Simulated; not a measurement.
# Direct or indirect: BeTe (F-43m)

```cif
data_structure
_symmetry_space_group_name_H-M 'F-43m'
_symmetry_Int_Tables_number 216
_cell_length_a 5.5400
_cell_length_b 5.5400
_cell_length_c 5.5400
_cell_angle_alpha 90.000
_cell_angle_beta 90.000
_cell_angle_gamma 90.000
_cell_volume 170.03
loop_
_atom_site_label
_atom_site_type_symbol
_atom_site_symmetry_multiplicity
_atom_site_Wyckoff_symbol
_atom_site_fract_x
_atom_site_fract_y
_atom_site_fract_z
_atom_site_occupancy
Te1 Te 4 c 0.25000 0.25000 0.25000 1
Be1 Be 4 a 0.00000 0.00000 0.00000 1
```

Method: r2SCAN, independent particles, without spin-orbit coupling, line width 0.1 eV (Gaussian). The band structure gives a fundamental gap of 2.22 eV. The spectrum of vertical transitions near the edge:

```tsv
E (eV)	Im ε, E ∥ xyz
1.74	0.00
1.86	0.00
1.98	0.00
2.10	0.00
2.22	0.00
2.34	0.00
2.46	0.00
2.58	0.00
2.70	0.00
2.82	0.00
2.94	0.00
3.06	0.00
3.18	0.00
3.30	0.00
3.42	0.00
3.54	0.00
3.66	0.00
3.78	0.00
3.90	0.17
4.02	1.23
4.14	2.59
4.26	3.75
4.38	4.98
4.50	6.30
4.62	7.61
4.74	9.05
4.86	10.88
4.98	13.16
5.10	15.09
5.22	17.11
```

(1) Is the gap direct or indirect, and about where do vertical transitions set in?

## Answers

(1) Indirect, by the band path, whose least direct gap is 3.97 eV. The curves fit this: they stay near zero above 2.22 eV and rise only from about 4.0 eV, though a forbidden direct transition would look alike. Lines are broadened by 0.1 eV, which spreads the edge, and phonons, which would give weak absorption from the fundamental gap up, are left out.

What the underlying runs cost (r2SCAN, BeTe, 2 atoms, k-mesh 8×8×8, cutoff 500 eV), all on 4 threads of Intel Xeon at 2.70GHz, shared host:

| run | dense mesh | wall time |
| --- | --- | --- |
| SCF and bands | – | 2.8 s |
| SCF and optical response | 8×8×8 | 7.8 s |

[Logs are printed without paths, hosts, clocks, repeated set-up lines and the standing remarks that a program may print on its own settings, such as how far it seeks lower states.]
